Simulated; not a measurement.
# Direct or indirect: HfS2 (P-3m1)

```yaml
crystal:
  lattice:
    - [3.63966, 0.00000, 0.00000]
    - [-1.81983, 3.15204, 0.00000]
    - [0.00000, 0.00000, 6.05556]
  atoms:
    - { symbol: Hf, position: [0.00000, 0.00000, 0.00000] }
    - { symbol: S, position: [0.33333, 0.66667, 0.23605] }
    - { symbol: S, position: [0.66667, 0.33333, 0.76395] }
```

Method: PBE, independent particles, without spin-orbit coupling, line width 0.1 eV (Gaussian). The band structure gives a fundamental gap of 1.18 eV. The spectrum of vertical transitions near the edge:

```
E (eV)  Im ε, E ∥ xy  Im ε, E ∥ z
  0.72          0.00         0.00
  0.84          0.00         0.00
  0.96          0.00         0.00
  1.08          0.00         0.00
  1.20          0.00         0.00
  1.32          0.00         0.00
  1.44          0.00         0.00
  1.56          0.00         0.00
  1.68          0.00         0.00
  1.80          0.03         0.10
  1.92          0.58         1.35
  2.04          3.04         3.87
  2.16          7.43         5.57
  2.28         11.57         5.43
  2.40         17.31         4.92
  2.52         25.34         4.41
  2.64         28.82         3.98
  2.76         22.90         4.02
  2.88         15.16         4.31
  3.00         11.00         4.19
  3.12          8.75         3.89
```

Problem. Is the gap direct or indirect, and about where do vertical transitions set in?

Solution. Indirect, by the band path, whose least direct gap is 1.98 eV. The curves fit this: they stay near zero above 1.18 eV and rise only from about 2.0 eV, though a forbidden direct transition would look alike. Lines are broadened by 0.1 eV, which spreads the edge, and phonons, which would give weak absorption from the fundamental gap up, are left out.

Wall times of the underlying runs (PBE, HfS2, 3 atoms, k-mesh 7×7×4, cutoff 420 eV), all on 4 threads of AMD EPYC 9R45 (Zen 5), shared host:

| run | dense mesh | wall time |
| --- | --- | --- |
| SCF and bands | – | 0.57 s |
| SCF and optical response | 12×12×5 | 25 s |

[Logs are printed without paths, hosts, clocks, repeated set-up lines and the standing remarks that a program may print on its own settings, such as how far it seeks lower states.]
